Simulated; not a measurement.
# The antisite Al_H in AlH3 (R-3c) at charge +1, part 2 of 2

Aim: the structure, spin and electronic states of Al_H in AlH3 (R-3c) with charge +1. The model is a cell of 64 host atoms with 1 H taken out and 1 Al put in.

Plane-wave PAW DFT, r2SCAN; relaxation and single points of a defect supercell at fixed charge in a uniform background.

So far: Set-up; Geometry, r2SCAN.

### Step 3. Single point

Level of this step: plane-wave PAW DFT, r2SCAN; single point of a charged defect supercell on the structure relaxed with r2SCAN.

Defect states can disperse in a cell of this size, so the energy is taken again at a 2×2×2 shifted mesh, on the relaxed structure. This run also reports how far each state near the gap is spread, and the spin density at the nuclei.

The sampling is now a 2×2×2 shifted mesh.

The input, qp1_M1.point/input.yaml:

```yaml
crystal:
  checkpoint: "../qp1_M1.relax.run"
  host: checkpoint
total_charge: 1
basis:
  ecutwfc: 500
  xc_grid: 2
hamiltonian:
  xc: r2scan
kpoints:
  mp_grid: { grid: [2, 2, 2], shift: [0.5, 0.5, 0.5] }
magnetization:
  spin_polarized: true
  initial_magnetization: 1
  spin_locking: { lock_magnetization: hard }
scf:
  occupations: { method: fermi_dirac, width: 0.01 }
  max_iter: 100
output:
  forces: true
  eigenvalues: true
  charged_corrections:
    epsilon: [4.62, 4.62, 4.82]
    static_epsilon: [11.29, 11.29, 13.67]
    defect_position: [0.375, 0.55869, 0.69131]
  eigenstates: { localisation: true }
  populations: true
  efg: {}
checkpoint:
  read: "../qp1_M1.relax.run"
  write: "../qp1_M1.point.run"
  compress: false
  write_wavefunctions: false
  write_every: 100000
```

The run is started by

```bash
dft run input.yaml --threads 2 --pin off --max-ram 3768MiB --backend cpu --events-out ev --progress --plain --runs-dir out
```

Numbers of over 12 decimals in the logs are rounded to 6 here.

Log:

```text
[...]
crystal.checkpoint: the structure is that of <dir>, a `relax` run, at its step 14: its result, under r2scan at a charge of 1 e; 64 atoms read, 0 with a starting moment; crystal.structure_sha256 for this input is
[...]
Crystal: 64 atoms, lattice volume = 533.723 Å³
Basis set: ecut = 500 eV, 13541 PW (Γ), exchange–correlation on 144×144×144 points (8 copies of the dense FFT grid, shifted against one another)
Bands: 113, of which v1, the nominal top of the filled ones, is band 49 counted from 1 (48 counted from 0)
Symmetry: 1 space group operations
[...]
k-points: 4 of 8 (time reversal used)
[...]
Stability of the state it starts from, as read at its close in the collinear treatment: not read, because the mixer in use, unlike msr1, does not test its closes by its own steps (another_mixer); its run was given moments
Starting moments: Σ|m| = 1 μB on 64 of 64 sites; this step starts from the density that it was given
[...]
SCF iter  11: F=-9941.403183 eV  HF=-9941.403183 eV  |F-HF|=1.64e-11  |Δ(HF+E_count)|=   5.15e-9  Δρ=2.47e-7 (↑2.47e-7 ↓2.24e-7)  dr2=6.97e-10  dr2_τ=8.28e-12  dr2_m=5.20e-11  M=1.000 μB ∫|m|=1.091 μB  ethr=8.99e-12  ⟨swp⟩=3.1  Hψ=1356  notcnv=0
SCF 1 converged in 11 iterations: F = -9941.403183 eV  dr2 = 6.97e-10
[...]
this state was not tested for a lower state beside it, because the mixer in use, unlike msr1, does not test its closes by its own steps (another_mixer; see scf.mixing.algorithm and scf.lower_state_search)
SCF converged after 11 iterations
Magnetization: 1.0000 μB (49.0000 up, 48.0000 down)
Absolute magnetization: 1.0919 μB (∫|ρ↑−ρ↓|, with the PAW one-centre terms)
[...]
Per-site moments (μB) at R_I (Å): [(0.010525, 0.693068), (0.00765266, 0.701761), (0.00247548, 0.726901), [... 61 left out ...]
Free energy (F): -9941.403183 eV
[...]
Internal energy: -9941.403163 eV  (E = F + TS)
E sigma→0 (E₀):  -9941.403173 eV
Entropy (-TS):   -0.000020 eV (-0.000 meV/atom)
Fermi energy:    4.890607 (↑ 5.086934, ↓ 3.619980) eV
[...]
--- Forces (eV/Å), atoms counted from 1 ---
  atom   1  Al     0.02093185     0.02426811    -0.03043591
  atom   2  Al    -0.02205811     0.03523715     0.01456222
  [... 10 atoms left out ...]
  atom  13  H     -0.07447978     0.02276431    -0.01014732
  [... 9 atoms left out ...]
  atom  23  H     -0.01688462     0.10056771    -0.11463012
  [... 1 atom left out ...]
  atom  25  Al    -0.00346855     0.00681201    -0.00254697
  [... 1 atom left out ...]
  atom  27  H     -0.08389109    -0.02943659    -0.02566872
  atom  28  Al    -0.06839833     0.02253551    -0.16425357
  atom  29  H     -0.08537769     0.02415486     0.07194776
  [... 1 atom left out ...]
  atom  31  H      0.07908353     0.03986712     0.05716844
  atom  32  H      0.05230572     0.01127037     0.02595532
  [... 10 atoms left out ...]
  atom  43  H      0.01266057    -0.06521749     0.04967124
  [... 14 atoms left out ...]
  atom  58  Al    -0.00158723    -0.00622229    -0.04159899
  [... 6 atoms left out ...]
  max |Σ_I F_I| component: 2.46e-4 eV/Å
--- PAW observables at the nuclei: V_zz in 10²¹ V/m², potentials from the cell's mean, atoms counted from 1 ---
  [... 24 lines on atoms farther from the defect left out ...]
  atom  13  H  V_zz =    -0.499985   η = 0.6192   by run symmetry: allowed
            electrostatic potential = -38.859903 V   contact ρ = 2.951606 e/Å³   contact ρ_s (e/Å³): all electrons -0.029104, valence -0.029511
  [... 18 lines on atoms farther from the defect left out ...]
  atom  23  H  V_zz =    +1.163295   η = 0.2109   by run symmetry: allowed
[...]
atom  25  Al V_zz =    +0.681366   η = 0.8049   by run symmetry: allowed
[...]
atom  27  H  V_zz =    +1.230325   η = 0.1545   by run symmetry: allowed
[...]
atom  28  Al V_zz =    -1.980585   η = 0.2855   by run symmetry: allowed
[...]
atom  29  H  V_zz =    +1.191545   η = 0.1667   by run symmetry: allowed
[...]
atom  31  H  V_zz =    +1.166288   η = 0.1901   by run symmetry: allowed
[...]
atom  32  H  V_zz =    +1.242819   η = 0.1193   by run symmetry: allowed
[...]
atom  43  H  V_zz =    +1.256260   η = 0.1013   by run symmetry: allowed
[...]
atom  58  Al V_zz =    +1.014042   η = 0.3201   by run symmetry: allowed
[...]
F Makov-Payne    = n/a  (the rows are of the electrons' constant alone; dft place-levels tells what screens the charge)
[...]
--- Band table (eV; the first three rows and the last of 8) ---
[...]
[... further k-points left out ...]
--- Löwdin populations: 64 sites ---
  site symbol       q [e]    m [muB]
     0     Al      2.1950     0.0667
     1     Al      2.1937     0.0425
  [... 10 atoms left out ...]
    12      H      1.1804    -0.0083
  [... 9 atoms left out ...]
    22      H      1.2288    -0.0007
  [... 1 atom left out ...]
    24     Al      2.3646     0.0730
  [... 1 atom left out ...]
    26      H      1.2421    -0.0008
    27     Al      2.4887     0.0197
    28      H      1.2371    -0.0012
  [... 1 atom left out ...]
    30      H      1.2324    -0.0020
    31      H      1.2255    -0.0026
  [... 10 atoms left out ...]
    42      H      1.2314    -0.0024
  [... 14 atoms left out ...]
    57     Al      2.3313     0.0786
  [... 6 atoms left out ...]
  spilling = 0.009903 (of n_electrons = 97.000000)
```

Run time: 2.9 min. Hardware: 2 threads of Intel Xeon Platinum 8259CL at 2.50GHz (Skylake/Cascade Lake), shared host; peak memory 1.8 GiB; 5.7 min of CPU time.

Under r2SCAN at a 2×2×2 shifted mesh the largest force component on this structure is 0.16 eV/Å, so it isn't at rest in these settings.

States next to the filling edge at the first k-point, on the run's own zero (eigenstates.tsv). The participation number counts the atoms that a state is spread over, of 64; bands count from 0.

```tsv
spin	band	energy (eV)	occupation	participation	largest share on	share
down	42	0.595	1.00	36.9	H43	0.06
down	43	0.653	1.00	35.7	H59	0.07
down	44	0.773	1.00	28.2	H36	0.10
down	45	1.053	1.00	28.0	H39	0.08
down	46	1.093	1.00	26.2	H46	0.08
down	47	2.391	1.00	12.3	Al28	0.21
down	48	4.771	0.00	46.7	Al9	0.04
down	49	5.238	0.00	42.9	Al28	0.07
down	50	5.543	0.00	55.9	Al25	0.03
down	51	5.636	0.00	58.2	Al18	0.03
down	52	5.895	0.00	51.4	H15	0.04
up	43	0.631	1.00	35.0	H59	0.07
up	44	0.751	1.00	28.0	H36	0.10
up	45	1.030	1.00	28.2	H39	0.08
up	46	1.073	1.00	26.1	H46	0.07
up	47	2.315	1.00	12.6	Al28	0.21
up	48	4.531	1.00	43.6	Al9	0.05
up	49	5.164	0.00	43.3	Al28	0.07
up	50	5.426	0.00	55.2	Al25	0.03
up	51	5.549	0.00	57.5	H43	0.03
up	52	5.766	0.00	51.7	H15	0.04
up	53	6.332	0.00	54.5	Al1	0.03
```

Valence electrons by atom (Löwdin), nearest atoms first, with the excess over far atoms of the same element, which can also hold differences between inequivalent host sites (the log counts sites from 0):

```tsv
atom	distance from the centre (Å)	electrons	excess
Al28	1.55	2.489	0.295
Al25	1.63	2.365	0.171
Al58	1.75	2.331	0.138
H29	2.35	1.237	-0.003
H13	2.37	1.180	-0.060
H23	2.37	1.229	-0.011
H27	2.39	1.242	0.002
H43	2.43	1.231	-0.009
```

The atoms' spheres hold 0.25 of the 1 μB, none over 0.02 μB.

Contact couplings A = (2/3) μ0 ge μB gN μN ρs / (2S h), for each element's most abundant magnetic isotope:

```tsv
atom	isotope	distance from the centre (Å)	contact spin density (e/Å³)	A (MHz)
Al9	27Al	3.61	2.94	507.5
Al18	27Al	3.37	2.07	357.2
Al50	27Al	3.41	1.96	338.6
Al34	27Al	4.30	1.81	312.0
Al58	27Al	1.75	1.79	309.6
Al25	27Al	1.63	1.77	305.4
Al1	27Al	4.27	1.64	283.3
Al41	27Al	3.25	1.60	276.3
Al33	27Al	4.87	1.30	224.8
Al2	27Al	4.83	1.12	193.4
```

From the caveats of place-levels on the r2SCAN run of this state at a 2×2×2 shifted mesh, each cut to its opening words:

- charge +1 (1 μB): how wide its charge is, is not read beside other atoms or cores, and a band state would take no correction
- charge +1 (1 μB): a band-filling correction moves a carrier to the host's band edge, which changes its energy by -0.209 eV
- charge +1 (1 μB): its alignment with the host at atomic sites is doubtful: the cell is too small to show whether the defect's potential has decayed: take a larger one
- charge +1 (1 μB): its alignment with the host at atomic sites is doubtful: the bonds of the host's hydrogens, which are not read, differ in the charged cell from the host's by [...]
- charge +1 (1 μB): the host's ions (past the first shell or, of a walk that freed a part, those that it held) aren't shown at rest: they stand up to 0.296 Å off their sites, 0.84 [...]
- charge +1 (1 μB): the far atoms show a dipole or second moment of the defect's charge, for which the correction takes or leaves out 0.142 eV: further moments aren't read, and [...]
- charge +1 (1 μB): its sublattices stand up to 0.0304 Å off the host's, which by the two runs' forces adds about +0.04 eV to its energy against the host's, and moves the band [...]
- charge +1 (1 μB): its moments are held at its close (magnetization.spin_locking), by a field of 0.119 eV a Bohr magneton, and its energy and levels are of the state that this [...]
- charge +1 (1 μB): flagged: stability check not made

### Step 4. Outcome

```json
{"charge": "+1", "total moment": "1.00 μB, locked in the input", "energy gained in the first finished relaxation of this state as set up": "13.76 eV, from the randomly displaced start", "largest displacement from the ideal sites": "1.55 Å", "neighbours of Al28": "H 1.76, H 1.77, H 1.79, H 1.82, H 1.91, Al 2.57 Å", "move of Al28 off its site": "1.55 Å", "states at the filling edge": "highest filled above lowest empty"}
```

In words: At charge +1 the cell relaxes by 13.76 eV from its start (a figure that depends in part on that start) in its first finished relaxation; after the last one (r2SCAN) atoms stand up to 1.55 Å from the ideal sites. place-levels (r2SCAN) holds charge +1 at 1 μB, and puts (+2/+1) at 3.08 eV (with band filling) (no change of the lowest state) and (+1/0) at 3.04 eV (with band filling) (no change of the lowest state) above the valence top, with a gap of 3.04 eV. The energy fell by 13.759 eV from the randomly displaced start; against the sites as typed, Al28 ends farthest off, by 1.55 Å, once the mean shift is taken out. Al28 ends 1.55 Å from where it was put, so the defect's name tells the start alone. Under r2SCAN at a 2×2×2 shifted mesh, the highest filled level lies above the lowest empty one, over k-points or spin channels, under a smearing of 0.01 eV. Under r2SCAN at a 2×2×2 shifted mesh, the place-levels run that reads this state adds a band-filling term of -0.21 eV, which it does where it finds carriers beyond a band edge of the host. Under r2SCAN the spin or a carrier reads as spread out; as far as it is, those hyperfine couplings shrink as the cell grows and aren't those of a centre alone. Keep in mind: the images are only 8.9 Å apart; r2SCAN makes the gap too small and tends to spread out bound carriers; force components of up to 0.16 eV/Å remain in a run at the final settings.

[Logs are printed without paths, hosts, clocks, repeated set-up lines and the standing remarks that a program may print on its own settings, such as how far it seeks lower states.]

[Hosts, paths, dates, database ids (printed as entryN), source tags and the programs' standing remarks are cut or masked in the printed files.]

[A defect's name tells the site on which it was built; relaxed atoms can leave that site.]

[For some hosts the program warned that the k-mesh of the response run may be too coarse for force constants and the static dielectric constant; such warnings are not shown here.]
